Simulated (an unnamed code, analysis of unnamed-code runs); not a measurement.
# Preparing SiC (P6_3mc) as a host crystal

Aim: the runs on the perfect crystal SiC (P6_3mc) that a defect calculation needs first.

Main program and level: unnamed code; plane-wave PAW DFT, PBE; relaxation of the host's cell and atoms, in the first sound run; inputs show where later runs differ.

Most raw output is cut from this account.

### 1. The starting structure

It takes space group P6_3mc (No. 186, hexagonal). Conventional cell: a = 3.078 Å, b = 3.078 Å, c = 10.076 Å, α = 90.00°, β = 90.00°, γ = 120.00°. Nearest to Si lie 4 C at 1.88 to 1.89 Å. Si has 4 C at 1.89 Å nearest. C has 4 Si at 1.89 Å nearest. Nearest to C lie 4 Si at 1.88 to 1.89 Å. Farther neighbours are not listed.

### 2. Host cell relaxation

Lattice and positions are set free, within the symmetry that the program keeps.

File cell/input.yaml:

```yaml
crystal:
  lattice:
    - [3.0780679, 0.0, 0.0]
    - [-1.539034, 2.665685, 0.0]
    - [0.0, 0.0, 10.0759466]
  atoms:
    - { symbol: Si, position: [0.0, 0.0, 0.4998397] }
    - { symbol: Si, position: [0.33333333, 0.66666667, 0.2499116] }
    - { symbol: Si, position: [0.66666667, 0.33333333, 0.7499116] }
    - { symbol: Si, position: [0.0, 0.0, 0.9998397] }
    - { symbol: C, position: [0.0, 0.0, 0.1873034] }
    - { symbol: C, position: [0.0, 0.0, 0.6873034] }
    - { symbol: C, position: [0.33333333, 0.66666667, 0.4379453] }
    - { symbol: C, position: [0.66666667, 0.33333333, 0.9379453] }
basis:
  ecutwfc: 420
  xc_grid: 2
hamiltonian:
  xc: pbe
kpoints:
  mp_grid: { grid: [10, 10, 3] }
scf:
  occupations: { method: fixed }
  max_iter: 100
relax:
  f_tol: 0.005
  max_steps: 60
  cell: {}
output:
  forces: true
  stress: true
checkpoint:
  write: "../cell.run"
  compress: false
  write_wavefunctions: false
  write_every: 100000
```

Run with:

```console
$ dft run input.yaml --threads 12 --pin off --max-ram 56524MiB --backend cuda --events-out ev --progress --plain --runs-dir out
```

Run time: 4 s. Hardware: 1 × NVIDIA GB200 with 12 threads of Arm Neoverse V2, shared host; peak memory 1.2 GiB; 4.8 s of CPU time.

The steps of the relaxation:

```csv
step,energy less that of the first step (eV),largest force component (eV/Å),pressure (GPa),volume (Å³)
1,0.0000,0.0027,3.45,82.67
3,-0.0114,0.0007,0.03,83.95
5,-0.0138,0.0003,0.00,83.98
6*,-0.0138,0.0003,0.00,83.98
```

Relaxation steps marked * repeat the geometry before them on a plane-wave basis chosen anew for their cell, so energy and pressure can jump there. The log counts 2 steps on a newly chosen plane-wave basis, not all of them marked here; energy and pressure can jump at such steps.

```csv
"conventional cell, symmetrised",before,after,change
a (Å),3.078,3.094,+0.5 %
b (Å),3.078,3.094,+0.5 %
c (Å),10.076,10.129,+0.5 %
volume (Å³/atom),10.33,10.50,+1.6 %
```

Numbers from this step:

```yaml
pressure: 0.002065 GPa
```

The relaxation ends with a largest force component of 2.6e-4 eV/Å and a pressure of 0.00 GPa.

### 3. Dielectric tensors of the host

The response to a uniform electric field gives the electronic dielectric tensor.

This step: plane-wave PAW DFPT, PBE; dielectric tensors, Born charges and zone-centre modes of the host (unnamed code).

File eps/input.yaml:

```yaml
crystal:
  lattice:
    - [3.094137651, 2.9e-08, 0.0]
    - [-1.5470688506, 2.6796017941, 0.0]
    - [0.0, 0.0, 10.1291987102]
  atoms:
    - { symbol: Si, position: [0.0, 0.0, 0.4998485844] }
    - { symbol: Si, position: [0.3333333333, 0.6666666667, 0.249903809] }
    - { symbol: Si, position: [0.6666666667, 0.3333333333, 0.749903809] }
    - { symbol: Si, position: [0.0, 0.0, 0.9998485844] }
    - { symbol: C, position: [0.0, 0.0, 0.1873033778] }
    - { symbol: C, position: [0.0, 0.0, 0.6873033778] }
    - { symbol: C, position: [0.3333333333, 0.6666666667, 0.4379442288] }
    - { symbol: C, position: [0.6666666667, 0.3333333333, 0.9379442288] }
basis:
  ecutwfc: 420
hamiltonian:
  xc: pbe
kpoints:
  mp_grid: { grid: [9, 9, 3] }
scf:
  occupations: { method: fixed }
  max_iter: 100
phonons:
  method: dfpt
  dielectric: true
  rigid_motions: translations
```

Run time: 8.4 s. Hardware: 1 × NVIDIA GB200 with 12 threads; peak memory 2.2 GiB; 32 s of CPU time.

Electronic dielectric tensor:

```
7.02 0.00 0.00
0.00 7.02 0.00
0.00 0.00 7.32
```

Static dielectric tensor:

```
10.34  0.00  0.00
 0.00 10.34  0.00
 0.00  0.00 11.03
```

The principal values of the electronic dielectric tensor are 7.02, 7.02 and 7.32. The principal values of the static dielectric tensor are 10.34, 10.34 and 11.03.

### 4. Primitive cell on a dense mesh

A dense mesh gives the host's converged energy, against which the supercell's sampling is tested.

This step: plane-wave PAW DFT, PBE; single point of the host's primitive cell on a dense mesh (unnamed code).

dense/input.yaml, as its differences from eps/input.yaml of step 3:

```diff
@@ -16,2 +16,3 @@
   ecutwfc: 420
+  xc_grid: 2
 hamiltonian:
@@ -19,9 +20,5 @@
 kpoints:
-  mp_grid: { grid: [9, 9, 3] }
+  mp_grid: { grid: [10, 10, 3] }
 scf:
-  occupations: { method: fixed }
-  max_iter: 100
-phonons:
-  method: dfpt
-  dielectric: true
-  rigid_motions: translations
+  occupations: { method: fermi_dirac, width: 0.01 }
+  max_iter: 80
```

Wall time 1.5 s (1 × NVIDIA GB200 with 12 threads); peak memory 1.1 GiB; 1.7 s of CPU time.

### 5. Self-consistent run

This step: plane-wave PAW DFT, PBE; single point of the defect-free supercell, a test of its k-points (unnamed code).

System of this step: SiC (P6_3mc). The cell holds 256 atoms: 128 Si and 128 C. Cell: a = 12.377 Å, b = 12.377 Å, c = 20.258 Å, α = 90.0°, β = 90.0°, γ = 120.0°.

File pristine.sampling/input.yaml:

```yaml
crystal:
  lattice:
    - [12.3765506039, 1.161e-07, 0.0]
    - [-6.1882754025, 10.7184071762, 0.0]
    - [0.0, 0.0, 20.2583974203]
  atoms:
    - { symbol: Si, position: [0.0, 0.0, 0.2499242922] }
    - { symbol: Si, position: [0.0833333333, 0.1666666667, 0.1249519045] }
    - { symbol: Si, position: [0.1666666667, 0.0833333333, 0.3749519045] }
    - { symbol: Si, position: [0.0, 0.0, 0.4999242922] }
    - { symbol: C, position: [0.0, 0.0, 0.0936516889] }
    - { symbol: C, position: [0.0, 0.0, 0.3436516889] }
    - { symbol: C, position: [0.0833333333, 0.1666666667, 0.2189721144] }
    - { symbol: C, position: [0.1666666667, 0.0833333333, 0.4689721144] }
    - { symbol: Si, position: [0.0, 0.0, 0.7499242922] }
    - { symbol: Si, position: [0.0833333333, 0.1666666667, 0.6249519045] }
    - { symbol: Si, position: [0.1666666667, 0.0833333333, 0.8749519045] }
    - { symbol: Si, position: [0.0, 0.0, 0.9999242922] }
    - { symbol: C, position: [0.0, 0.0, 0.5936516889] }
    - { symbol: C, position: [0.0, 0.0, 0.8436516889] }
    - { symbol: C, position: [0.0833333333, 0.1666666667, 0.7189721144] }
    - { symbol: C, position: [0.1666666667, 0.0833333333, 0.9689721144] }
    - { symbol: Si, position: [0.0, 0.25, 0.2499242922] }
    - { symbol: Si, position: [0.0833333333, 0.4166666667, 0.1249519045] }
    - { symbol: Si, position: [0.1666666667, 0.3333333333, 0.3749519045] }
    - { symbol: Si, position: [0.0, 0.25, 0.4999242922] }
    - { symbol: C, position: [0.0, 0.25, 0.0936516889] }
    - { symbol: C, position: [0.0, 0.25, 0.3436516889] }
    - { symbol: C, position: [0.0833333333, 0.4166666667, 0.2189721144] }
    - { symbol: C, position: [0.1666666667, 0.3333333333, 0.4689721144] }
    - { symbol: Si, position: [0.0, 0.25, 0.7499242922] }
    - { symbol: Si, position: [0.0833333333, 0.4166666667, 0.6249519045] }
    - { symbol: Si, position: [0.1666666667, 0.3333333333, 0.8749519045] }
    - { symbol: Si, position: [0.0, 0.25, 0.9999242922] }
    - { symbol: C, position: [0.0, 0.25, 0.5936516889] }
    - { symbol: C, position: [0.0, 0.25, 0.8436516889] }
[... 220 atom lines left out ...]
    - { symbol: Si, position: [0.9166666667, 0.8333333333, 0.8749519045] }
    - { symbol: Si, position: [0.75, 0.75, 0.9999242922] }
    - { symbol: C, position: [0.75, 0.75, 0.5936516889] }
    - { symbol: C, position: [0.75, 0.75, 0.8436516889] }
    - { symbol: C, position: [0.8333333333, 0.9166666667, 0.7189721144] }
    - { symbol: C, position: [0.9166666667, 0.8333333333, 0.9689721144] }
basis:
  ecutwfc: 420
  xc_grid: 2
hamiltonian:
  xc: pbe
kpoints:
  mp_grid: { grid: [1, 1, 1] }
scf:
  occupations: { method: fermi_dirac, width: 0.01 }
  max_iter: 80
```

It took 3.1 s on 1 × NVIDIA GB200 with 12 threads; peak memory 1.5 GiB; 4.2 s of CPU time.

Numbers from this step:

```
energy over dense mesh : 0.03204 eV/atom
```

### 6. Defect free supercell relaxed from its symmetric sites

This cell, the one that will hold the defects, is built from the relaxed host. Its coarser k-points can move the atoms a little, so it is relaxed from the symmetric sites, as the reference for the test of stability.

This step: plane-wave PAW DFT, PBE; relaxation of the defect-free supercell from its symmetric sites (unnamed code).

pristine.symmetric/input.yaml, as its differences from pristine.sampling/input.yaml of step 5:

```diff
@@ -53 +53,12 @@
   max_iter: 80
+output:
+  forces: true
+relax:
+  f_tol: 0.01
+  max_steps: 60
+  escape_saddle: false
+checkpoint:
+  write: "../pristine.symmetric.run"
+  compress: false
+  write_wavefunctions: false
+  write_every: 100000
```

It took 5.1 s on 1 × NVIDIA GB200 with 12 threads; peak memory 1.7 GiB.

Hardly anything moved in the relaxation; the energy changed by under 0.2 meV an atom.

### 7. Defect free supercell relaxed from displaced atoms

This step: plane-wave PAW DFT, PBE; relaxation of the defect-free supercell from random displacements, a test of the host's stability (unnamed code).

pristine.rattled/input.yaml, as its differences from pristine.symmetric/input.yaml of step 6:

```diff
@@ -57,6 +57,6 @@
   f_tol: 0.01
-  max_steps: 60
-  escape_saddle: false
+  max_steps: 120
+  random_displacement: { amplitude: 0.08, seed: 8860 }
 checkpoint:
-  write: "../pristine.symmetric.run"
+  write: "../pristine.rattled.run"
   compress: false
```

Elapsed: 9 s, on 1 × NVIDIA GB200 with 12 threads; peak memory 1.6 GiB; 21 s of CPU time.

The steps of the relaxation:

```csv
step,energy less that of the first step (eV),largest force component (eV/Å)
1,0.0000,3.5349
3,-20.0689,0.0425
5,-20.0707,0.0016
6,-20.0707,0.0016
```

The relaxation ends 78 meV an atom lower than the displaced start, with a largest force component of 0.0016 eV/Å.

### 8. Outcome

```
primitive cell vectors, lengths                                      : 3.094, 3.094, 10.129 Å
electronic dielectric constant                                       : principal values (7.02, 7.02, 7.32)
static dielectric constant                                           : principal values (10.34, 10.34, 11.03)
gap on the k-mesh of the response run (PBE)                          : 2.33 eV
supercell relaxed in its symmetry less the displaced and relaxed one : 0.000 eV
energy an atom at the zone centre alone less that on the dense mesh  : 0.032 eV
```

Step 7: The energy fell by 20.071 eV from the randomly displaced start; the atoms end within 0.005 Å of the sites as typed, once the mean shift is taken out. The displaced cell ends within 0.01 eV of the symmetric one relaxed in its symmetry, so no lower structure shows in this supercell. The k-mesh can miss the band edges, so this gap is an upper bound at this level. All at zero temperature.

[Logs are printed without paths, hosts, clocks, repeated set-up lines and the standing remarks that a program may print on its own settings, such as how far it seeks lower states.]

[Hosts, paths, dates, database ids (printed as entryN), source tags and the programs' standing remarks are cut or masked in the printed files.]

[Runs of the host that timed out are not shown.]

[For some hosts the program warned that the k-mesh of the response run may be too coarse for force constants and the static dielectric constant; such warnings are not always shown.]
